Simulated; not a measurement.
**Lattice dynamics of NaCl (Fm-3m)**

How does NaCl (Fm-3m) vibrate, and is this structure a minimum?

Calculated with an electronic-structure code; DFT PBEsol, scalar-relativistic, plane waves, PAW.

The database entry behind the starting cell differs from later determinations by our own check (an axis about 0.4 % short against later determinations), so it need not match the best structure at ambient conditions.

## 1. Set-up

The structure is cubic, space group Fm-3m (No. 225). Conventional cell: a = 5.620 Å, b = 5.620 Å, c = 5.620 Å, α = 90.00°, β = 90.00°, γ = 90.00°. Nearest to Na lie 6 Cl at 2.81 Å. Nearest to Cl lie 6 Na at 2.81 Å. Farther neighbours and most contacts between anions are not listed.

Coordinates:

```cif
data_structure
_symmetry_space_group_name_H-M 'P 1'
_symmetry_Int_Tables_number 1
_cell_length_a 3.9739
_cell_length_b 3.9739
_cell_length_c 3.9739
_cell_angle_alpha 60.000
_cell_angle_beta 60.000
_cell_angle_gamma 60.000
_cell_volume 44.38
loop_
_atom_site_label
_atom_site_type_symbol
_atom_site_fract_x
_atom_site_fract_y
_atom_site_fract_z
_atom_site_occupancy
Na1 Na 0.00000 0.00000 0.00000 1
Cl2 Cl 0.50000 0.50000 0.50000 1
```

## 2. Bringing the structure to rest

The cell and atoms are relaxed, since residual forces and stress would shift the frequencies.

input.yaml reads:

```yaml
crystal:
  lattice:
    - [0.0, 2.81, 2.81]
    - [2.81, 0.0, 2.81]
    - [2.81, 2.81, 0.0]
  atoms:
    - { symbol: Na, position: [0.0, 0.0, 0.0] }
    - { symbol: Cl, position: [0.5, 0.5, 0.5] }
kpoints:
  mp_grid: { grid: [6, 6, 6] }
hamiltonian:
  xc: pbesol
scf:
  occupations: { method: gaussian, width: 0.02 }
output:
  forces: true
  stress: true
  eigenvalues: true
  write_density: true
  write_potential: true
  elf: true
  volumetric_format: npy
relax:
  adjacent_minimum: "off"
  f_tol: 0.005
  max_steps: 80
  cell: { stress_tol: 0.05 }
```

Run with:

```sh
$ dft run input.yaml --threads 4 --pin off --max-ram 7168MiB --backend cpu --events-out ev --progress --plain --runs-dir out
```

Numbers of over 12 decimals in the logs are rounded to 6 here.

The log of the run:

```text
Engine: dft, x86_64-unknown-linux-gnu
Pseudopotentials: kind: paw
Pseudopotential: Na, paw, valence charge 9, recommended cutoff 420 eV (normal), Na.paw
Pseudopotential: Cl, paw, valence charge 7, recommended cutoff 420 eV (normal), Cl.paw
Functional definition: PBEsol
  exchange = pbesol_x
  correlation = pbesol_c
Crystal: 2 atoms, lattice volume = 44.376 Å³
Basis set: ecut = 420 eV, 893 PW (Γ), exchange–correlation on 54×54×54 points (8 copies of the dense FFT grid, shifted against one another)
Bands: 12, of which v1, the nominal top of the filled ones, is band 8 counted from 1 (7 counted from 0)
Symmetry: 48 space group operations
Space group: Fm-3m (ITA 225), of the structure as read, at distance tolerance 3.5e-5 Å
k-points: 16 of 216
Non-local potential: Na, projectors of the file, l = 0: 3, l = 1: 2, l = 2: 1
Non-local potential: Cl, projectors of the file, l = 0: 2, l = 1: 2, l = 2: 2
PAW form: soft (Blöchl's): semilocal exchange-correlation on the pseudo side does not see the compensation charge
PAW frozen core: Na, regenerated for the run's functional, and the local potential with it (the file was generated under x = pbe(κ = 0.804, μ = 0.219515), c = pbe(β = 0.066725))
PAW frozen core: Cl, regenerated for the run's functional, and the local potential with it (the file was generated under x = pbe(κ = 0.804, μ = 0.219515), c = pbe(β = 0.066725))
PAW one-centre angular grid: Na, 110 points (default); XC on 64 Gauss nodes
PAW one-centre angular grid: Cl, 110 points (default); XC on 64 Gauss nodes
Initial density: superposition of atomic densities (neutral atoms: chi_scale 0, normalization atom), corrected by the library's trained network
Initial wavefunctions: pseudopotential atomic-orbital guess
Functional: x = pbesol(κ = 0.804, μ = 0.123457), c = pbesol(β = 0.046)
SCF iter   1: F=—  HF=-2540.289125 eV  |F-HF|=—  |Δ(HF+E_count)|=         —  Δρ=2.79e-3  dr2=3.74e-3  ethr=1.77e-3  ⟨swp⟩=6.0  Hψ=1126  notcnv=0
preconditioner: auto → none  [insulator: Δε(μ)=4.919 eV  Ē_g=20.728 eV  σ=0.020 eV  W_gap=1.00  n_scr=14 (ndim 8)  ℏωp=20.9 eV  f_vac=0.032  D(μ)=0.00/eV (n_scr^D=0)  ε∞_Penn≈2.0]
SCF iter   2: F=—  HF=-2540.286493 eV  |F-HF|=—  |Δ(HF+E_count)|=   2.63e-3  Δρ=1.26e-3  dr2=8.93e-4  ethr=2.34e-5  ⟨swp⟩=2.6  Hψ=482  notcnv=0
SCF iter   3: F=—  HF=-2540.286458 eV  |F-HF|=—  |Δ(HF+E_count)|=   3.58e-5  Δρ=8.76e-4  dr2=4.86e-4  ethr=5.58e-6  ⟨swp⟩=2.2  Hψ=332  notcnv=0
SCF iter   4: F=—  HF=-2540.286289 eV  |F-HF|=—  |Δ(HF+E_count)|=   1.69e-4  Δρ=2.15e-4  dr2=2.24e-5  ethr=3.04e-6  ⟨swp⟩=2.0  Hψ=240  notcnv=0
SCF iter   5: F=—  HF=-2540.286310 eV  |F-HF|=—  |Δ(HF+E_count)|=   2.14e-5  Δρ=5.08e-5  dr2=2.04e-6  ethr=1.40e-7  ⟨swp⟩=2.2  Hψ=268  notcnv=0
SCF iter   6: F=—  HF=-2540.286310 eV  |F-HF|=—  |Δ(HF+E_count)|=   4.36e-7  Δρ=1.82e-5  dr2=2.62e-7  ethr=1.28e-8  ⟨swp⟩=2.1  Hψ=230  notcnv=0
SCF iter   7: F=-2540.286310 eV  HF=-2540.286310 eV  |F-HF|=6.95e-9  |Δ(HF+E_count)|=   6.25e-8  Δρ=3.73e-6  dr2=1.09e-8  ethr=6.25e-10  ⟨swp⟩=8.1  Hψ=942  notcnv=0
SCF 1 converged in 7 iterations: F = -2540.286310 eV  dr2 = 1.09e-8
  greatest PAW one-centre occupation: 0.999 electrons in one spin orbital (limit 2), on the Na atom at site 0 (counted from 0), in its partial waves of l = 0
relax step   1: F+E_penalty+E_count = -2540.28630952 eV  Δ(F+E_penalty+E_count) = +0.000e0 eV  max|allowed force component| = 4.988e-30 eV/Å  Δτ_max = 0.0000 Å  P = -0.242 GPa  Ω = 44.376 Å³  (7 SCF iters, dr2 threshold 1.00e-7 eV, accepted)
Crystal: 2 atoms, lattice volume = 44.098 Å³
Basis set: ecut = 420 eV, 869 PW (Γ), exchange–correlation on 54×54×54 points (8 copies of the dense FFT grid, shifted against one another)
Initial density: handed on by an earlier stage of this run
Initial wavefunctions: those handed on with the density
iter 1 solved again at ethr=2.74e-7 eV; its pass at ethr=3.10e-3 eV (dr2=4.39e-5 eV) is discarded
SCF iter   1: F=—  HF=-2540.286590 eV  |F-HF|=—  |Δ(HF+E_count)|=         —  Δρ=2.54e-4  dr2=4.11e-5  ethr=2.74e-7  ⟨swp⟩=2.4  Hψ=1314  notcnv=0
preconditioner: auto → none  [insulator: Δε(μ)=4.992 eV  Ē_g=20.792 eV  σ=0.020 eV  W_gap=1.00  n_scr=14 (ndim 8)  ℏωp=20.9 eV  f_vac=0.021  D(μ)=0.00/eV (n_scr^D=0)  ε∞_Penn≈2.0]
SCF iter   2: F=—  HF=-2540.286599 eV  |F-HF|=—  |Δ(HF+E_count)|=   9.46e-6  Δρ=1.10e-4  dr2=4.14e-6  ethr=2.57e-7  ⟨swp⟩=2.0  Hψ=304  notcnv=0
SCF iter   3: F=—  HF=-2540.286598 eV  |F-HF|=—  |Δ(HF+E_count)|=   1.40e-6  Δρ=4.32e-5  dr2=5.64e-7  ethr=2.59e-8  ⟨swp⟩=2.0  Hψ=256  notcnv=0
SCF iter   4: F=-2540.286598 eV  HF=-2540.286598 eV  |F-HF|=6.30e-9  |Δ(HF+E_count)|=   1.70e-7  Δρ=5.35e-6  dr2=1.89e-8  ethr=9.14e-10  ⟨swp⟩=8.0  Hψ=1225  notcnv=0
SCF 2 converged in 4 iterations: F = -2540.286598 eV  dr2 = 1.89e-8
relax step   2: F+E_penalty+E_count = -2540.28659771 eV  Δ(F+E_penalty+E_count) = -2.882e-4 eV  max|allowed force component| = 1.754e-30 eV/Å  Δτ_max = 0.0000 Å  P = -0.084 GPa  Ω = 44.098 Å³  energy of the carried Pulay correction = +3.881e-6 eV  (4 SCF iters, dr2 threshold 1.46e-7 eV, accepted)
Crystal: 2 atoms, lattice volume = 43.950 Å³
iter 1 solved again at ethr=7.49e-8 eV; its pass at ethr=3.10e-3 eV (dr2=1.20e-5 eV) is discarded
SCF iter   1: F=—  HF=-2540.286614 eV  |F-HF|=—  |Δ(HF+E_count)|=         —  Δρ=1.35e-4  dr2=1.12e-5  ethr=7.49e-8  ⟨swp⟩=2.4  Hψ=1313  notcnv=0
preconditioner: auto → none  [insulator: Δε(μ)=5.007 eV  Ē_g=20.800 eV  σ=0.020 eV  W_gap=1.00  n_scr=14 (ndim 8)  ℏωp=21.0 eV  f_vac=0.018  D(μ)=0.00/eV (n_scr^D=0)  ε∞_Penn≈2.0]
SCF iter   2: F=—  HF=-2540.286638 eV  |F-HF|=—  |Δ(HF+E_count)|=   2.41e-5  Δρ=5.88e-5  dr2=1.20e-6  ethr=7.02e-8  ⟨swp⟩=2.5  Hψ=335  notcnv=0
SCF iter   3: F=—  HF=-2540.286638 eV  |F-HF|=—  |Δ(HF+E_count)|=   3.81e-7  Δρ=2.20e-5  dr2=1.47e-7  ethr=7.52e-9  ⟨swp⟩=2.0  Hψ=247  notcnv=0
SCF iter   4: F=-2540.286638 eV  HF=-2540.286638 eV  |F-HF|=1.56e-9  |Δ(HF+E_count)|=   3.49e-8  Δρ=2.97e-6  dr2=5.85e-9  ethr=1.11e-10  ⟨swp⟩=5.5  Hψ=1062  notcnv=0
SCF 3 converged in 4 iterations: F = -2540.286638 eV  dr2 = 5.85e-9
relax step   3: F+E_penalty+E_count = -2540.28663793 eV  Δ(F+E_penalty+E_count) = -4.022e-5 eV  max|allowed force component| = 3.024e-30 eV/Å  Δτ_max = 0.0000 Å  P = +0.002 GPa  Ω = 43.950 Å³  energy of the carried Pulay correction = +5.950e-6 eV  (4 SCF iters, dr2 threshold 1.78e-8 eV, accepted)
Initial wavefunctions: pseudopotential atomic-orbital guess (no wavefunctions were taken with the density)
iter 1 solved again at ethr=4.66e-6 eV; its pass at ethr=3.10e-3 eV (dr2=7.45e-4 eV) is discarded
SCF iter   1: F=—  HF=-2540.286610 eV  |F-HF|=—  |Δ(HF+E_count)|=         —  Δρ=6.73e-6  dr2=2.16e-8  ethr=4.66e-6  ⟨swp⟩=2.7  Hψ=1591  notcnv=0
eigensolver tolerance schedule: the retry pair's looser diagonalisation over-reported the residual by 34427.51 of it (diagonalisation noise at an unbounded share of the residual, at the tolerance the schedule requests for it); recorded, not acted on — ethr = c·dr2/N_el stays at c = 1.0e-1
preconditioner: auto → none  [insulator: Δε(μ)=5.011 eV  Ē_g=20.796 eV  σ=0.020 eV  W_gap=1.00  n_scr=14 (ndim 8)  ℏωp=21.0 eV  f_vac=0.018  D(μ)=0.00/eV (n_scr^D=0)  ε∞_Penn≈2.0]
SCF iter   2: F=—  HF=-2540.286632 eV  |F-HF|=—  |Δ(HF+E_count)|=   2.23e-5  Δρ=5.15e-6  dr2=9.35e-9  ethr=1.35e-10  ⟨swp⟩=2.7  Hψ=382  notcnv=0
SCF iter   3: F=—  HF=-2540.286632 eV  |F-HF|=—  |Δ(HF+E_count)|=   3.37e-9  Δρ=2.35e-6  dr2=1.41e-9  ethr=5.85e-11  ⟨swp⟩=2.5  Hψ=309  notcnv=0
SCF iter   4: F=—  HF=-2540.286632 eV  |F-HF|=—  |Δ(HF+E_count)|=  7.74e-10  Δρ=2.10e-6  dr2=1.50e-9  ethr=8.83e-12  ⟨swp⟩=2.0  Hψ=320  notcnv=0
SCF iter   5: F=—  HF=-2540.286632 eV  |F-HF|=—  |Δ(HF+E_count)|=  4.92e-10  Δρ=1.09e-6  dr2=4.46e-10  ethr=8.83e-12  ⟨swp⟩=2.0  Hψ=314  notcnv=0
SCF iter   6: F=—  HF=-2540.286632 eV  |F-HF|=—  |Δ(HF+E_count)|=  1.71e-10  Δρ=4.22e-7  dr2=6.18e-11  ethr=2.79e-12  ⟨swp⟩=2.2  Hψ=307  notcnv=0
SCF iter   7: F=-2540.286632 eV  HF=-2540.286632 eV  |F-HF|=5.00e-12  |Δ(HF+E_count)|=  2.09e-11  Δρ=1.30e-7  dr2=5.54e-12  ethr=1.00e-12  ⟨swp⟩=5.0  Hψ=699  notcnv=0
SCF 4 converged in 7 iterations: F = -2540.286632 eV  dr2 = 5.54e-12
relax step   4: F+E_penalty+E_count = -2540.28663201 eV  Δ(F+E_penalty+E_count) = +5.914e-6 eV  max|allowed force component| = 2.194e-30 eV/Å  Δτ_max = 0.0000 Å  P = +0.002 GPa  Ω = 43.950 Å³  stress off target by 2.01e-3 GPa  SCF on the basis re-selected at this cell (its energy is not comparable with the rows above)  (7 SCF iters)
basis re-selected at this cell: Δ(F+E_penalty+E_count) = +5.914e-6 eV, ΔP = +0.000 GPa vs the last step (what re-selecting the basis moved, of the pressure what is left beyond the Pulay correction that the steps carried, after the strain that the cell walked since its last selection, with what the two solves' SCF thresholds leave and, on support functions, any second-order correction that the steps lacked; it is no m [...]
SCF converged after 7 iterations
Free energy (F): -2540.286632 eV
Harris-Foulkes:  -2540.286632 eV  (|F-HF|=5.00e-12)
Internal energy: -2540.286632 eV  (E = F + TS)
E sigma→0 (E₀):  -2540.286632 eV
Fermi energy:    3.708924 eV
--- Per-component energies (eV) ---
  E_band       = -231.448060
  E_kinetic    = 282.627557
  E_local      = -1519.374194  (includes V_loc(G=0)·N_el)
  E_nonlocal   = 144.823288
  E_hartree    = 534.340934
  E_xc         = -145.002328
  E_vxc        = -171.859567  (∫ρ·V_xc dr)
  E_paw        = -895.323310  (= ΣΔE_a)
  E_vpaw       = -36.347118  (= ΣTr[D̂ρ^β])
  E_aug_tail   = 0.000080  (compensation charges beyond the density's cutoff)
  E_ewald      = -942.511784
  E_core_change = 0.133126  (= ΣΔE_core)
  E_smearing   = -0.000000  (= −TS)
  E_closure    = 0.000000  (closes the sum)
  Σ components = -2540.286632   (vs F -2540.286632, Δ=0.00e0)
--- Forces (eV/Å), atoms counted from 1 ---
  atom   1  Na    -0.00000000     0.00000000     0.00000000
  atom   2  Cl     0.00000000     0.00000000     0.00000000
  max |Σ_I F_I| component: 4.37e-30 eV/Å
--- Stress (GPa, compression-positive) ---
        0.002006      -0.000000      -0.000000
       -0.000000       0.002006      -0.000000
       -0.000000      -0.000000       0.002006
  P = ⅓ Tr σ = 0.0020 GPa (0.020 kbar)
--- Band table (eV; the first three rows and the last of 16) ---
  k-point 0: bands = [... 4 lower, -11.4845, 1.2035, 1.2035, 1.2035, 6.2142, 12.1177, 12.1177, 12.1177]
  k-point 1: bands = [... 4 lower, -11.3977, 0.5653, 1.1299, 1.1299, 7.0489, 11.3389, 12.4081, 12.4081]
  k-point 2: bands = [... 4 lower, -11.2160, -0.4133, 0.9899, 0.9899, 8.1280, 11.2087, 12.2433, 12.2433]
  k-point 15: bands = [... 4 lower, -11.0568, -0.3170, 0.2382, 0.4482, 9.5423, 9.8978, 11.6007, 13.1982]
--- Relaxed structure (3 steps of the walk, 3 accepted, 1 SCFs on fresh bases) ---
  F+E_penalty+E_count = -2540.28663201 eV   max|allowed force component| = 2.194e-30 eV/Å   (the final SCF, on the basis selected at the relaxed cell)
  cell:  # Å, volume = 43.9499 Å³
    - [0, 2.800976, 2.800976]
    - [2.800976, 0, 2.800976]
    - [2.800976, 2.800976, 0]
  atoms:
    - { symbol: Na, position: [0, 0, 0] }
    - { symbol: Cl, position: [0.5, 0.5, 0.5] }
```

Run time: 0.61 s. Hardware: 4 threads of AMD EPYC 9R45, shared host; peak memory 0.37 GiB; 1.7 s of CPU time.

Relaxation path:

```tsv
step	energy less that of the first step (eV)	largest force component (eV/Å)	pressure (GPa)	volume (Å³)
1	0.0000	0.0000	-0.24	44.38
2	-0.0003	0.0000	-0.08	44.10
3	-0.0003	0.0000	0.00	43.95
4*	-0.0003	0.0000	0.00	43.95
```

Relaxation steps marked * repeat the geometry before them on a plane-wave basis chosen anew for their cell, so energy and pressure can jump there.

The run keeps the 48 symmetry operations that it works with, so distortions that break them were not tested.

```tsv
conventional cell, symmetrised	before	after	change
a (Å)	5.620	5.602	-0.3 %
b (Å)	5.620	5.602	-0.3 %
c (Å)	5.620	5.602	-0.3 %
volume (Å³/atom)	22.19	21.97	-1.0 %
```

The relaxed structure:

```xyz
2
Lattice="0.0000 2.8010 2.8010 2.8010 0.0000 2.8010 2.8010 2.8010 0.0000" Properties=species:S:1:pos:R:3 pbc="T T T"
Na    0.0000    0.0000    0.0000
Cl    2.8010    2.8010    2.8010
```

This step gave:

```
pressure           : 0.002006 GPa
gap on the k-mesh  : 5.011 eV
volume per atom    : 21.97 Å³
direct gap on mesh : 5.011 eV
```

Valence density in the ac plane of the conventional cell at fractional y = 0.000, with atoms of Na and Cl within 0.2 Å of it. It is the smooth field of the valence electrons, not physical close to the nuclei.

Ten steps, logarithmic in the rise over the least value, from '_' (0 e/Å³) to '@' (17 e/Å³), each cell a mean:
```
@@##::__..--======++==::____++%%
++--______::--======--..____..++
..________..::----::..__________
______________......____________
::....______________________..::
==--::..______::::..______..--==
====--..____--####++..__..::==++
::====::__..++@@@@##::__..--====
==++==::____++%%@@##::__..--====
====--..____..++++--______::--==
--::..__________..________..::--
....__________________________..
____________..::::....__________
::..______..--====--::..______::
##++..__..::==++====--..____--##
@@##::__..--====::====::__..++@@
```
Columns run along a (5.6 Å), rows up along c (5.6 Å), edges of the conventional cell, whose origin can differ from the input's. Atoms in or near the plane, at fractional coordinates: Na at (0.00, 0.00), Na at (0.50, 0.50), Cl at (0.50, 0.00), Cl at (0.00, 0.50).

Electrostatic potential energy in the ac plane of the conventional cell at fractional y = 0.000, with atoms of Na and Cl within 0.2 Å of it. With pseudopotentials it is smooth inside the atoms' cores, unlike the true potential.

Ten even steps from '0' (-57 eV) to '9' (7 eV), each cell a mean:
```
0389984112799961
5799997446899986
9999999889999999
9999999999999999
9999999999999999
6899999888999987
2489997326899962
0269995002899841
1279996103899841
4689998657999974
8999999999999998
9999999999999999
9999999999999999
8899998768999998
2689996224899973
0289984102699950
```
Columns run along a (5.6 Å; values clipped at the 3rd and 97th percentile), rows up along c (5.6 Å), edges of the conventional cell, whose origin can differ from the input's. Atoms in or near the plane, at fractional coordinates: Na at (0.00, 0.00), Na at (0.50, 0.50), Cl at (0.50, 0.00), Cl at (0.00, 0.50).

ELF in the ac plane of the conventional cell at fractional y = 0.000, with atoms of Na and Cl within 0.2 Å of it. It is the smooth field of the valence electrons, not physical close to the nuclei.

Ten even steps from '0' (0.02) to '9' (0.86), each cell a mean:
```
4620699769982055
5400589999972025
1000268999840000
2210025665310022
8862000000001478
9996100232003899
8998204665205999
4898215436306996
6998205546206997
9997202554005899
9984000010002689
6531002222100256
0000147888620000
3200389999961002
6520599989982046
3630699648982154
```
Columns run along a (5.6 Å), rows up along c (5.6 Å), edges of the conventional cell, whose origin can differ from the input's. Atoms in or near the plane, at fractional coordinates: Na at (0.00, 0.00), Na at (0.50, 0.50), Cl at (0.50, 0.00), Cl at (0.00, 0.50).

In this step the volume went from 22.19 to 21.97 Å³/atom.

## 3. Tight relaxation

Phonons need a cell at rest on their own settings, so the relaxation is repeated with tight tolerances on forces and stress, using the mesh and the filling of the phonon run that follows.

input.yaml reads:

```yaml
crystal:
  lattice:
    - [0.0, 2.800976428, 2.800976428]
    - [2.800976428, 0.0, 2.800976428]
    - [2.800976428, 2.800976428, 0.0]
  atoms:
    - { symbol: Na, position: [0.0, 0.0, 0.0] }
    - { symbol: Cl, position: [0.5, 0.5, 0.5] }
kpoints:
  mp_grid: { grid: [8, 8, 8] }
hamiltonian:
  xc: pbesol
scf:
  occupations: { method: fixed }
output:
  forces: true
  stress: true
  eigenvalues: true
relax:
  adjacent_minimum: "off"
  f_tol: 0.001
  max_steps: 60
  cell: { stress_tol: 0.01 }
```

The log of the run:

```text
[...]
Crystal: 2 atoms, lattice volume = 43.950 Å³
Basis set: ecut = 420 eV, 869 PW (Γ), exchange–correlation on 54×54×54 points (8 copies of the dense FFT grid, shifted against one another)
Bands: 12, of which v1, the nominal top of the filled ones, is band 8 counted from 1 (7 counted from 0)
Symmetry: 48 space group operations
[...]
k-points: 29 of 512
[...]
k-point 28: bands = [... 4 lower, -11.0522, -0.0553, -0.0553, 0.4077, 9.9991, 10.7471, 10.7471, 12.4767]
--- Relaxed structure (1 steps of the walk, 1 accepted, 1 SCFs on fresh bases) ---
[...]
cell:  # Å, volume = 43.9499 Å³
    - [0.0, 2.800976428, 2.800976428]
    - [2.800976428, 0.0, 2.800976428]
    - [2.800976428, 2.800976428, 0.0]
  atoms:
    - { symbol: Na, position: [0.0, 0.0, 0.0] }
    - { symbol: Cl, position: [0.5, 0.5, 0.5] }
[key lines of the parts left out:]
SCF converged after 7 iterations
Free energy (F): -2540.286662 eV
Fermi energy:    1.203471 eV
P = ⅓ Tr σ = 0.0014 GPa (0.014 kbar)
```

Run time: 0.44 s. Hardware: 4 threads; peak memory 0.36 GiB; 1.2 s of CPU time.

Little changed from the start: no atom moved by 0.005 Å and no cell edge by 0.1 %.

This step gave:

* pressure: 0.001423 GPa

The forces vanish by symmetry and the pressure is 0.001 GPa, within the tolerances set. The cell now holds 21.97 Å³/atom.

(Part 1 of 2 ends here.)

[Logs are printed without paths, hosts, clocks, repeated set-up lines and the standing remarks that a program may print on its own settings, such as how far it seeks lower states.]

[Hosts, paths, dates, database ids (printed as entryN), source tags and the programs' standing remarks are cut or masked in the printed files.]
